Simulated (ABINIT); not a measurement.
Rb3Sb (Fm-3m), treated twice.

It takes space group Fm-3m (No. 225, cubic). The conventional cell has a = 8.863 Å, b = 8.863 Å, c = 8.863 Å, α = 90.00°, β = 90.00°, γ = 90.00°. Nearest to Rb lie 8 Rb at 3.84 Å. Nearest to Rb lie 4 Rb at 3.84 Å and 4 Sb at 3.84 Å. Sb has 8 Rb at 3.84 Å nearest. Farther neighbours are not listed.

```
Rb Sb
1.0
     0.00000    4.43159    4.43159
     4.43159    0.00000    4.43159
     4.43159    4.43159    0.00000
Rb Sb
3 1
Direct
  0.00000 0.00000 0.00000
  0.75000 0.75000 0.75000
  0.25000 0.25000 0.25000
  0.50000 0.50000 0.50000
```

The cell and positions are those that the Materials Project relaxed with its own functionals (PBE, PBE+U or r2SCAN), kept fixed. Spin-orbit coupling is left out unless a run names it.

The first (ABINIT, G0W0 on LDA, norm-conserving files, 2×2×2 mesh, 140 bands, screening to 106.1 eV, Godby-Needs plasmon pole) moved the gap on the mesh from 0.27 eV to 0.90 eV.

Question: What gap does the second give (ABINIT, evGW on LDA, norm-conserving files, 2×2×2 mesh, 140 bands, screening to 106.1 eV, Godby-Needs plasmon pole, carried to self-consistency)?

1.02 eV, that is +0.12 eV from the first. Updating W too weakens the screening and widens the gap further.

The 2×2×2 mesh is coarse for this cell, which bears on the long-range parts of exchange and screening.

The RPA ε∞ on this mesh reaches over 25; with a narrow direct gap a coarse mesh can overstate it, and the correction is then too small.

Wall times in the study that this comes from, which may hold more runs than are used here (ABINIT, LDA, Rb3Sb, 4 atoms, cutoff 40 Ha), all on 8 MPI ranks of Arm Neoverse V2, shared host:

| run | k-mesh | bands | screening cutoff | frequencies | runs | wall time |
| --- | --- | --- | --- | --- | --- | --- |
| SCF | 4×4×4 | – | – | – | 1 | 25 s |
| states at fixed density | 2×2×2 | 154 | – | – | 1 | 73 s |
| screening | 2×2×2 | 140 | 3.9 Ha | plasmon pole | 1 | 16 s |
| G0W0 self-energy | 2×2×2 | 140 | 3.9 Ha | plasmon pole | 1 | 8.4 s |
| screening, one cycle | 2×2×2 | 140 | 3.9 Ha | plasmon pole | 4 | 7 to 12 s each |
| evGW self-energy, one cycle | 2×2×2 | 140 | 3.9 Ha | plasmon pole | 2 | 20 s each |

Each time is that of one step. Some steps read the files of earlier runs, which need not all be listed here.

[Paths, hosts, dates, memory and timing lines, banners, echoed tables and standing remarks are left out of the program output.]

[Logs are printed without paths, hosts, clocks, repeated set-up lines and the standing remarks that a program may print on its own settings, such as how far it seeks lower states.]

[Runs of the session that timed out or met a known fault of the program may be left out.]

[Hosts, paths, dates, database ids (printed as entryN), source tags and the programs' standing remarks are cut or masked in the printed files.]

[G0W0 gaps are taken among the corrected bands and points alone; a level outside them can change the order at an edge.]

[Where the unnamed code stands beside ABINIT at settings called matched, ABINIT's density can come from a denser mesh and the files from another edition; pairs whose starting gaps differed by over 0.03 eV were left out, so agreement reads better than it is.]
